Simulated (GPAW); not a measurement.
**A GW run on CsBr (Pm-3m) in GPAW, with inputs changed**

A base run on CsBr (Pm-3m), then changed inputs.

Method: LDA and many-body steps on it, plane waves, in GPAW 26.7.0.

The database entry behind the starting cell differs from later determinations by our own check (0.1 to 0.3 % short, probably kX units), so it need not match the best structure at ambient conditions.

## (1) Set-up

The structure is cubic, space group Pm-3m (No. 221). The conventional cell has a = 4.286 Å, b = 4.286 Å, c = 4.286 Å, α = 90.00°, β = 90.00°, γ = 90.00°. Cs has 8 Br at 3.71 Å nearest. Nearest to Br lie 8 Cs at 3.71 Å. Farther neighbours and most contacts between anions are not listed.

Coordinates:

```cif
data_structure
_symmetry_space_group_name_H-M 'P 1'
_symmetry_Int_Tables_number 1
_cell_length_a 4.2860
_cell_length_b 4.2860
_cell_length_c 4.2860
_cell_angle_alpha 90.000
_cell_angle_beta 90.000
_cell_angle_gamma 90.000
_cell_volume 78.73
loop_
_atom_site_label
_atom_site_type_symbol
_atom_site_fract_x
_atom_site_fract_y
_atom_site_fract_z
_atom_site_occupancy
Cs1 Cs 0.00000 0.00000 0.00000 1
Br2 Br 0.50000 0.50000 0.50000 1
```

The cell and positions come from the Crystallography Open Database and are kept as given unless a step says otherwise. Spin-orbit coupling is left out unless a step names it.

## (2) Base

This step: GPAW 26.7.0; G0W0 on LDA, plane waves, PAW.

Now the one-shot GW correction: screening in the RPA, then the self-energy of the levels asked for.

Contents of run.py:

```python
import json
import numpy as np
from gpaw.mpi import world
from gpaw.response.g0w0 import G0W0

gw = G0W0('full.gpw',
    filename='gw',
    kpts=[0],
    bands=(6, 10),
    ecut=80,
    nbands=127,
    integrate_gamma='WS',
    ppa=True)
gw.calculate()
res = {mode: {k: v for k, v in r.items() if k != 'sigma_eskwn'}
       for mode, r in gw.all_results.items()}

if world.rank == 0:
    with open('result.json', 'w') as f:
        json.dump(res, f, default=lambda x: x.tolist())
```

Command:

```console
$ mpirun -n 4 gpaw python run.py
```

Numbers of over 12 decimals in the logs are rounded to 6 here.

Log:

```text
Using integrator: PointIntegrator
FrequencyGridDescriptor(from 0.000+0.000j to 0.000+27.211j eV, 2 points)
Nonperiodic BCs:  [False False False]
Using integrator: PointIntegrator
FrequencyGridDescriptor(from 0.000+0.000j to 0.000+27.211j eV, 2 points)
Nonperiodic BCs:  [False False False]
  ___  _ _ _
 |   || | | |
 | | || | | |
 |__ ||_____|
 |___|

BZ k-points: Symmetries present (total): 48

  [... matrices ...]
64 k-points: 4 x 4 x 4 Monkhorst-Pack grid + [1/8,1/8,1/8]
10 k-points in the irreducible part of the Brillouin zone
       k-points in crystal coordinates                weights
   0:     0.00000000    0.00000000    0.00000000          1/64
   1:     0.25000000    0.00000000    0.00000000          6/64
   2:     0.25000000    0.25000000    0.00000000         12/64
   3:     0.25000000    0.25000000    0.25000000          8/64
   4:     0.50000000    0.00000000    0.00000000          3/64
   5:     0.50000000    0.25000000    0.00000000         12/64
   6:     0.50000000    0.25000000    0.25000000         12/64
   7:     0.50000000    0.50000000    0.00000000          3/64
   8:     0.50000000    0.50000000    0.25000000          6/64
   9:     0.50000000    0.50000000    0.50000000          1/64

Distributing spins, k-points and bands (1 x 1 x 4) over 4 processes
Number of blocks: 1

Quasi particle states:
k-points (IBZ indices): [0]
Band range: (6, 10)
  [... matrices ...]
Computational parameters:
Plane wave cut-off: 80 eV
Number of bands: 127
Coulomb cutoff: None
Broadening: 0.1 eV

fxc modes: GW
Kernel: RPA
Using Godby-Needs plasmon-pole approximation:
  Fitting energy: i*E0, E0 = 1.000 Hartree
Summing all q:

Calculating screened Coulomb potential
No Coulomb truncation
FrequencyGridDescriptor(from 0.000+0.000j to 0.000+27.211j eV, 2 points)
Removing empty qpoint cache files...

Calculating chi0 body with:
    Ground state adapter containing:
    Number of spins: 1
    Number of kpoints: 64
    Number of irreducible kpoints: 10
    Number of completely occupied states: 8
    Number of partially occupied states: 8
    Occupied states memory: 1.130493 M / cpu

    Linear response parametrization:
    q_c: [0.0, 0.0, 0.0]
    Number of frequency points: 2
    Planewave cutoff: 80.0
    Number of bands: 127
    Number of planewaves: 123
    Broadening (eta): 1e-06
    comm.size: 4
    kncomm.size: 4
    blockcomm.size: 1

    Memory estimate of potentially large arrays:
        chi0_wGG: 0.461700 M / cpu
Integrating chi0 body.

Symmetries of q_c:
    Direct symmetries (Uq -> q): 48
    Indirect symmetries (TUq -> q): 0
In total 48 allowed symmetries.

  [... matrices ...]
10 groups of equivalent kpoints. 84.375% reduction.

Integral kind: response function
Integrating chi0 head and wings.

Symmetries of q_c:
    Direct symmetries (Uq -> q): 48
    Indirect symmetries (TUq -> q): 0
In total 48 allowed symmetries.

  [... matrices ...]
10 groups of equivalent kpoints. 84.375% reduction.

Integral kind: response function wings

Calculating chi0 body with:
    Ground state adapter containing:
    Number of spins: 1
    Number of kpoints: 64
    Number of irreducible kpoints: 10
    Number of completely occupied states: 8
    Number of partially occupied states: 8
    Occupied states memory: 1.130493 M / cpu

[... the further q-points ...]

Results:
f:      Occupation numbers
eps:     KS-eigenvalues [eV]
vxc:     KS vxc [eV]
exx:     Exact exchange [eV]
sigma:   Self-energies [eV]
dsigma:  Self-energy derivatives
Z:       Renormalization factors
qp:      QP-energies [eV]

k-point 0 (0): (0.000, 0.000, 0.000)                GW
band       f     eps     vxc     exx   sigma  dsigma       Z      qp
                                                                   GW
   6   1.000   1.970 -15.954 -19.451   2.059  -0.237   0.809   0.807
   7   1.000   1.970 -15.954 -19.451   2.059  -0.237   0.809   0.807
   8   0.000   6.106  -9.861  -5.364  -3.167  -0.164   0.859   7.249
   9   0.000   6.659  -8.452  -4.042  -3.176  -0.166   0.858   7.718
```

Run time: 20 s. Hardware: 4 MPI ranks of Arm Neoverse V2, shared host; peak memory 1.1 GiB; 81 s of CPU time.

Numbers from this step:

| Quantity | Value |
| --- | --- |
| G0W0 gap on the points computed | 6.442 eV |
| least direct G0W0 gap on the computed points | 6.442 eV |
| Z at the valence top | 0.8086 |
| Z at the conduction bottom | 0.8591 |
| starting gap on the mesh | 4.136 eV |
| k of the valence top | 0, 0, 0 |
| k of the conduction bottom | 0, 0, 0 |

The gap on the mesh goes from 4.14 eV to 6.44 eV, a correction of +2.31 eV.

## (3) Fit frequency of the plasmon pole

run.py, as its differences from that of step 2:

```diff
@@ -12,3 +12,4 @@
     integrate_gamma='WS',
-    ppa=True)
+    ppa=True,
+    E0=50.0)
 gw.calculate()
```

Command:

```console
$ mpirun -n 4 gpaw python run.py
```

Log:

```text
Using integrator: PointIntegrator
FrequencyGridDescriptor(from 0.000+0.000j to 0.000+50.000j eV, 2 points)
Nonperiodic BCs:  [False False False]
Using integrator: PointIntegrator
FrequencyGridDescriptor(from 0.000+0.000j to 0.000+50.000j eV, 2 points)
Nonperiodic BCs:  [False False False]
  ___  _ _ _
 |   || | | |
 | | || | | |
 |__ ||_____|
 |___|

BZ k-points: Symmetries present (total): 48

  [... matrices ...]
64 k-points: 4 x 4 x 4 Monkhorst-Pack grid + [1/8,1/8,1/8]
10 k-points in the irreducible part of the Brillouin zone
       k-points in crystal coordinates                weights
   0:     0.00000000    0.00000000    0.00000000          1/64
   1:     0.25000000    0.00000000    0.00000000          6/64
   2:     0.25000000    0.25000000    0.00000000         12/64
[...]
8:     0.50000000    0.50000000    0.25000000          6/64
   9:     0.50000000    0.50000000    0.50000000          1/64

Distributing spins, k-points and bands (1 x 1 x 4) over 4 processes
Number of blocks: 1

Quasi particle states:
k-points (IBZ indices): [0]
Band range: (6, 10)
  [... matrices ...]
Computational parameters:
Plane wave cut-off: 80 eV
Number of bands: 127
Coulomb cutoff: None
Broadening: 0.1 eV

fxc modes: GW
Kernel: RPA
Using Godby-Needs plasmon-pole approximation:
  Fitting energy: i*E0, E0 = 1.837 Hartree
Summing all q:

Calculating screened Coulomb potential
No Coulomb truncation
FrequencyGridDescriptor(from 0.000+0.000j to 0.000+50.000j eV, 2 points)
Removing empty qpoint cache files...

Calculating chi0 body with:
    Ground state adapter containing:
    Number of spins: 1
    Number of kpoints: 64
    Number of irreducible kpoints: 10
    Number of completely occupied states: 8
    Number of partially occupied states: 8
    Occupied states memory: 1.130493 M / cpu

    Linear response parametrization:
    q_c: [0.0, 0.0, 0.0]
    Number of frequency points: 2
    Planewave cutoff: 80.0
    Number of bands: 127
    Number of planewaves: 123
    Broadening (eta): 1e-06
    comm.size: 4
    kncomm.size: 4
    blockcomm.size: 1

    Memory estimate of potentially large arrays:
        chi0_wGG: 0.461700 M / cpu
Integrating chi0 body.

Symmetries of q_c:
    Direct symmetries (Uq -> q): 48
    Indirect symmetries (TUq -> q): 0
In total 48 allowed symmetries.

  [... matrices ...]
10 groups of equivalent kpoints. 84.375% reduction.

Integral kind: response function
Integrating chi0 head and wings.

Symmetries of q_c:
    Direct symmetries (Uq -> q): 48
    Indirect symmetries (TUq -> q): 0
In total 48 allowed symmetries.

  [... matrices ...]
10 groups of equivalent kpoints. 84.375% reduction.

Integral kind: response function wings

Calculating chi0 body with:
    Ground state adapter containing:
    Number of spins: 1
    Number of kpoints: 64
    Number of irreducible kpoints: 10
    Number of completely occupied states: 8
    Number of partially occupied states: 8
    Occupied states memory: 1.130493 M / cpu

[... the further q-points ...]

Results:
f:      Occupation numbers
eps:     KS-eigenvalues [eV]
vxc:     KS vxc [eV]
exx:     Exact exchange [eV]
sigma:   Self-energies [eV]
dsigma:  Self-energy derivatives
Z:       Renormalization factors
qp:      QP-energies [eV]

k-point 0 (0): (0.000, 0.000, 0.000)                GW
band       f     eps     vxc     exx   sigma  dsigma       Z      qp
                                                                   GW
   6   1.000   1.970 -15.954 -19.451   2.006  -0.217   0.822   0.744
   7   1.000   1.970 -15.954 -19.451   2.006  -0.217   0.822   0.744
   8   0.000   6.106  -9.861  -5.364  -3.205  -0.156   0.865   7.224
   9   0.000   6.659  -8.452  -4.042  -3.213  -0.157   0.864   7.694
```

Elapsed: 20 s, on 4 MPI ranks; peak memory 1.1 GiB.

Numbers from this step:

```yaml
g0w0_gap_on_the_points_computed: 6.479 eV
least_direct_g0w0_gap_on_the_computed_points: 6.479 eV
z_at_the_valence_top: 0.8219
z_at_the_conduction_bottom: 0.8648
starting_gap_on_the_mesh: 4.136 eV
k_of_the_valence_top: 0, 0, 0
k_of_the_conduction_bottom: 0, 0, 0
```

Against G0W0 in GPAW (4×4×4 mesh, 127 bands, screening to 80 eV, Godby-Needs plasmon pole), the gap moves by +0.038 eV.

## (4) Fewer bands

run.py, as its differences from that of step 3:

```diff
@@ -10,6 +10,5 @@
     ecut=80,
-    nbands=127,
+    nbands=12,
     integrate_gamma='WS',
-    ppa=True,
-    E0=50.0)
+    ppa=True)
 gw.calculate()
```

Command:

```console
$ mpirun -n 4 gpaw python run.py
```

Log:

```text
Using integrator: PointIntegrator
FrequencyGridDescriptor(from 0.000+0.000j to 0.000+27.211j eV, 2 points)
Nonperiodic BCs:  [False False False]
Using integrator: PointIntegrator
FrequencyGridDescriptor(from 0.000+0.000j to 0.000+27.211j eV, 2 points)
Nonperiodic BCs:  [False False False]
  ___  _ _ _
 |   || | | |
 | | || | | |
 |__ ||_____|
 |___|

BZ k-points: Symmetries present (total): 48

  [... matrices ...]
64 k-points: 4 x 4 x 4 Monkhorst-Pack grid + [1/8,1/8,1/8]
10 k-points in the irreducible part of the Brillouin zone
       k-points in crystal coordinates                weights
   0:     0.00000000    0.00000000    0.00000000          1/64
   1:     0.25000000    0.00000000    0.00000000          6/64
   2:     0.25000000    0.25000000    0.00000000         12/64
[...]
8:     0.50000000    0.50000000    0.25000000          6/64
   9:     0.50000000    0.50000000    0.50000000          1/64

Distributing spins, k-points and bands (1 x 1 x 4) over 4 processes
Number of blocks: 1

Quasi particle states:
k-points (IBZ indices): [0]
Band range: (6, 10)
  [... matrices ...]
Computational parameters:
Plane wave cut-off: 80 eV
Number of bands: 12
Coulomb cutoff: None
Broadening: 0.1 eV

fxc modes: GW
Kernel: RPA
Using Godby-Needs plasmon-pole approximation:
  Fitting energy: i*E0, E0 = 1.000 Hartree
Summing all q:

Calculating screened Coulomb potential
No Coulomb truncation
FrequencyGridDescriptor(from 0.000+0.000j to 0.000+27.211j eV, 2 points)
Removing empty qpoint cache files...

Calculating chi0 body with:
    Ground state adapter containing:
    Number of spins: 1
    Number of kpoints: 64
    Number of irreducible kpoints: 10
    Number of completely occupied states: 8
    Number of partially occupied states: 8
    Occupied states memory: 1.130493 M / cpu

    Linear response parametrization:
    q_c: [0.0, 0.0, 0.0]
    Number of frequency points: 2
    Planewave cutoff: 80.0
    Number of bands: 12
    Number of planewaves: 123
    Broadening (eta): 1e-06
    comm.size: 4
    kncomm.size: 4
    blockcomm.size: 1

    Memory estimate of potentially large arrays:
        chi0_wGG: 0.461700 M / cpu
Integrating chi0 body.

Symmetries of q_c:
    Direct symmetries (Uq -> q): 48
    Indirect symmetries (TUq -> q): 0
In total 48 allowed symmetries.

  [... matrices ...]
10 groups of equivalent kpoints. 84.375% reduction.

Integral kind: response function
Integrating chi0 head and wings.

Symmetries of q_c:
    Direct symmetries (Uq -> q): 48
    Indirect symmetries (TUq -> q): 0
In total 48 allowed symmetries.

  [... matrices ...]
10 groups of equivalent kpoints. 84.375% reduction.

Integral kind: response function wings

Calculating chi0 body with:
    Ground state adapter containing:
    Number of spins: 1
    Number of kpoints: 64
    Number of irreducible kpoints: 10
    Number of completely occupied states: 8
    Number of partially occupied states: 8
    Occupied states memory: 1.130493 M / cpu

[... the further q-points ...]

Results:
f:      Occupation numbers
eps:     KS-eigenvalues [eV]
vxc:     KS vxc [eV]
exx:     Exact exchange [eV]
sigma:   Self-energies [eV]
dsigma:  Self-energy derivatives
Z:       Renormalization factors
qp:      QP-energies [eV]

k-point 0 (0): (0.000, 0.000, 0.000)                GW
band       f     eps     vxc     exx   sigma  dsigma       Z      qp
                                                                   GW
   6   1.000   1.970 -15.954 -19.451   2.584  -0.198   0.834   1.208
   7   1.000   1.970 -15.954 -19.451   2.587  -0.198   0.834   1.210
   8   0.000   6.106  -9.861  -5.364  -1.432  -0.128   0.886   8.822
   9   0.000   6.659  -8.452  -4.042  -1.520  -0.133   0.883   9.210
```

Run time: 5.6 s. Hardware: 4 MPI ranks; peak memory 0.91 GiB.

Numbers from this step:

| Property | Result |
| --- | --- |
| G0W0 gap on the points computed | 7.612 eV |
| least direct G0W0 gap on the computed points | 7.612 eV |
| Z at the valence top | 0.8345 |
| Z at the conduction bottom | 0.8863 |
| starting gap on the mesh | 4.136 eV |
| k of the valence top | 0, 0, 0 |
| k of the conduction bottom | 0, 0, 0 |

## (5) Treatment of q = 0

run.py, as its differences from that of step 4:

```diff
@@ -10,4 +10,4 @@
     ecut=80,
-    nbands=12,
-    integrate_gamma='WS',
+    nbands=127,
+    integrate_gamma='reciprocal',
     ppa=True)
```

Command:

```console
$ mpirun -n 4 gpaw python run.py
```

Log:

```text
Using integrator: PointIntegrator
FrequencyGridDescriptor(from 0.000+0.000j to 0.000+27.211j eV, 2 points)
Nonperiodic BCs:  [False False False]
Using integrator: PointIntegrator
FrequencyGridDescriptor(from 0.000+0.000j to 0.000+27.211j eV, 2 points)
Nonperiodic BCs:  [False False False]
  ___  _ _ _
 |   || | | |
 | | || | | |
 |__ ||_____|
 |___|

BZ k-points: Symmetries present (total): 48

  [... matrices ...]
64 k-points: 4 x 4 x 4 Monkhorst-Pack grid + [1/8,1/8,1/8]
10 k-points in the irreducible part of the Brillouin zone
[...]
Results:
f:      Occupation numbers
eps:     KS-eigenvalues [eV]
vxc:     KS vxc [eV]
exx:     Exact exchange [eV]
sigma:   Self-energies [eV]
dsigma:  Self-energy derivatives
Z:       Renormalization factors
qp:      QP-energies [eV]

k-point 0 (0): (0.000, 0.000, 0.000)                GW
band       f     eps     vxc     exx   sigma  dsigma       Z      qp
                                                                   GW
   6   1.000   1.970 -15.954 -19.451   2.018  -0.234   0.810   0.771
   7   1.000   1.970 -15.954 -19.451   2.018  -0.234   0.810   0.771
   8   0.000   6.106  -9.861  -5.364  -3.130  -0.162   0.861   7.283
   9   0.000   6.659  -8.452  -4.042  -3.130  -0.163   0.860   7.759
```

The job ended after 20 s (4 MPI ranks; peak memory 1.1 GiB; 81 s of CPU time).

Numbers from this step:

- G0W0 gap on the points computed: 6.511 eV
- least direct G0W0 gap on the computed points: 6.511 eV
- starting gap on the mesh: 4.136 eV
- k of the valence top: 0, 0, 0
- k of the conduction bottom: 0, 0, 0

Against G0W0 in GPAW (4×4×4 mesh, 127 bands, screening to 80 eV, Godby-Needs plasmon pole), the gap moves by +0.070 eV.

## (6) Low response cutoff

run.py, as its differences from that of step 5:

```diff
@@ -9,5 +9,5 @@
     bands=(6, 10),
-    ecut=80,
+    ecut=30,
     nbands=127,
-    integrate_gamma='reciprocal',
+    integrate_gamma='WS',
     ppa=True)
```

Command:

```console
$ mpirun -n 4 gpaw python run.py
```

Log:

```text
Using integrator: PointIntegrator
FrequencyGridDescriptor(from 0.000+0.000j to 0.000+27.211j eV, 2 points)
Nonperiodic BCs:  [False False False]
Using integrator: PointIntegrator
FrequencyGridDescriptor(from 0.000+0.000j to 0.000+27.211j eV, 2 points)
Nonperiodic BCs:  [False False False]
  ___  _ _ _
 |   || | | |
 | | || | | |
 |__ ||_____|
 |___|

BZ k-points: Symmetries present (total): 48

  [... matrices ...]
64 k-points: 4 x 4 x 4 Monkhorst-Pack grid + [1/8,1/8,1/8]
10 k-points in the irreducible part of the Brillouin zone
       k-points in crystal coordinates                weights
   0:     0.00000000    0.00000000    0.00000000          1/64
   1:     0.25000000    0.00000000    0.00000000          6/64
   2:     0.25000000    0.25000000    0.00000000         12/64
[...]
8:     0.50000000    0.50000000    0.25000000          6/64
   9:     0.50000000    0.50000000    0.50000000          1/64

Distributing spins, k-points and bands (1 x 1 x 4) over 4 processes
Number of blocks: 1

Quasi particle states:
k-points (IBZ indices): [0]
Band range: (6, 10)
  [... matrices ...]
Computational parameters:
Plane wave cut-off: 30 eV
Number of bands: 127
Coulomb cutoff: None
Broadening: 0.1 eV

fxc modes: GW
Kernel: RPA
Using Godby-Needs plasmon-pole approximation:
  Fitting energy: i*E0, E0 = 1.000 Hartree
Summing all q:

Calculating screened Coulomb potential
No Coulomb truncation
FrequencyGridDescriptor(from 0.000+0.000j to 0.000+27.211j eV, 2 points)
Removing empty qpoint cache files...

Calculating chi0 body with:
    Ground state adapter containing:
    Number of spins: 1
    Number of kpoints: 64
    Number of irreducible kpoints: 10
    Number of completely occupied states: 8
    Number of partially occupied states: 8
    Occupied states memory: 1.130493 M / cpu

    Linear response parametrization:
    q_c: [0.0, 0.0, 0.0]
    Number of frequency points: 2
    Planewave cutoff: 30.0
    Number of bands: 127
    Number of planewaves: 27
    Broadening (eta): 1e-06
    comm.size: 4
    kncomm.size: 4
    blockcomm.size: 1

    Memory estimate of potentially large arrays:
        chi0_wGG: 0.022247 M / cpu
Integrating chi0 body.

Symmetries of q_c:
    Direct symmetries (Uq -> q): 48
    Indirect symmetries (TUq -> q): 0
In total 48 allowed symmetries.

  [... matrices ...]
10 groups of equivalent kpoints. 84.375% reduction.

Integral kind: response function
Integrating chi0 head and wings.

Symmetries of q_c:
    Direct symmetries (Uq -> q): 48
    Indirect symmetries (TUq -> q): 0
In total 48 allowed symmetries.

  [... matrices ...]
10 groups of equivalent kpoints. 84.375% reduction.

Integral kind: response function wings

Calculating chi0 body with:
    Ground state adapter containing:
    Number of spins: 1
    Number of kpoints: 64
    Number of irreducible kpoints: 10
    Number of completely occupied states: 8
    Number of partially occupied states: 8
    Occupied states memory: 1.130493 M / cpu

[... the further q-points ...]

Results:
f:      Occupation numbers
eps:     KS-eigenvalues [eV]
vxc:     KS vxc [eV]
exx:     Exact exchange [eV]
sigma:   Self-energies [eV]
dsigma:  Self-energy derivatives
Z:       Renormalization factors
qp:      QP-energies [eV]

k-point 0 (0): (0.000, 0.000, 0.000)                GW
band       f     eps     vxc     exx   sigma  dsigma       Z      qp
                                                                   GW
   6   1.000   1.970 -15.954 -19.451   2.330  -0.221   0.819   1.015
   7   1.000   1.970 -15.954 -19.451   2.330  -0.221   0.819   1.015
   8   0.000   6.106  -9.861  -5.364  -3.267  -0.164   0.859   7.163
   9   0.000   6.659  -8.452  -4.042  -3.199  -0.165   0.858   7.699
```

Wall time 17 s (4 MPI ranks); peak memory 0.98 GiB; 66 s of CPU time.

Numbers from this step:

```yaml
g0w0_gap_on_the_points_computed: 6.149 eV
least_direct_g0w0_gap_on_the_computed_points: 6.149 eV
z_at_the_valence_top: 0.8188
z_at_the_conduction_bottom: 0.8593
starting_gap_on_the_mesh: 4.136 eV
k_of_the_valence_top: 0, 0, 0
k_of_the_conduction_bottom: 0, 0, 0
```

(Part 1 of 2 ends here.)

[Paths, hosts, dates, memory and timing lines, banners, echoed tables and standing remarks are left out of the program output.]

[Logs are printed without paths, hosts, clocks, repeated set-up lines and the standing remarks that a program may print on its own settings, such as how far it seeks lower states.]

[Runs of the session that timed out or met a known fault of the program may be left out.]

[Hosts, paths, dates, database ids (printed as entryN), source tags and the programs' standing remarks are cut or masked in the printed files.]
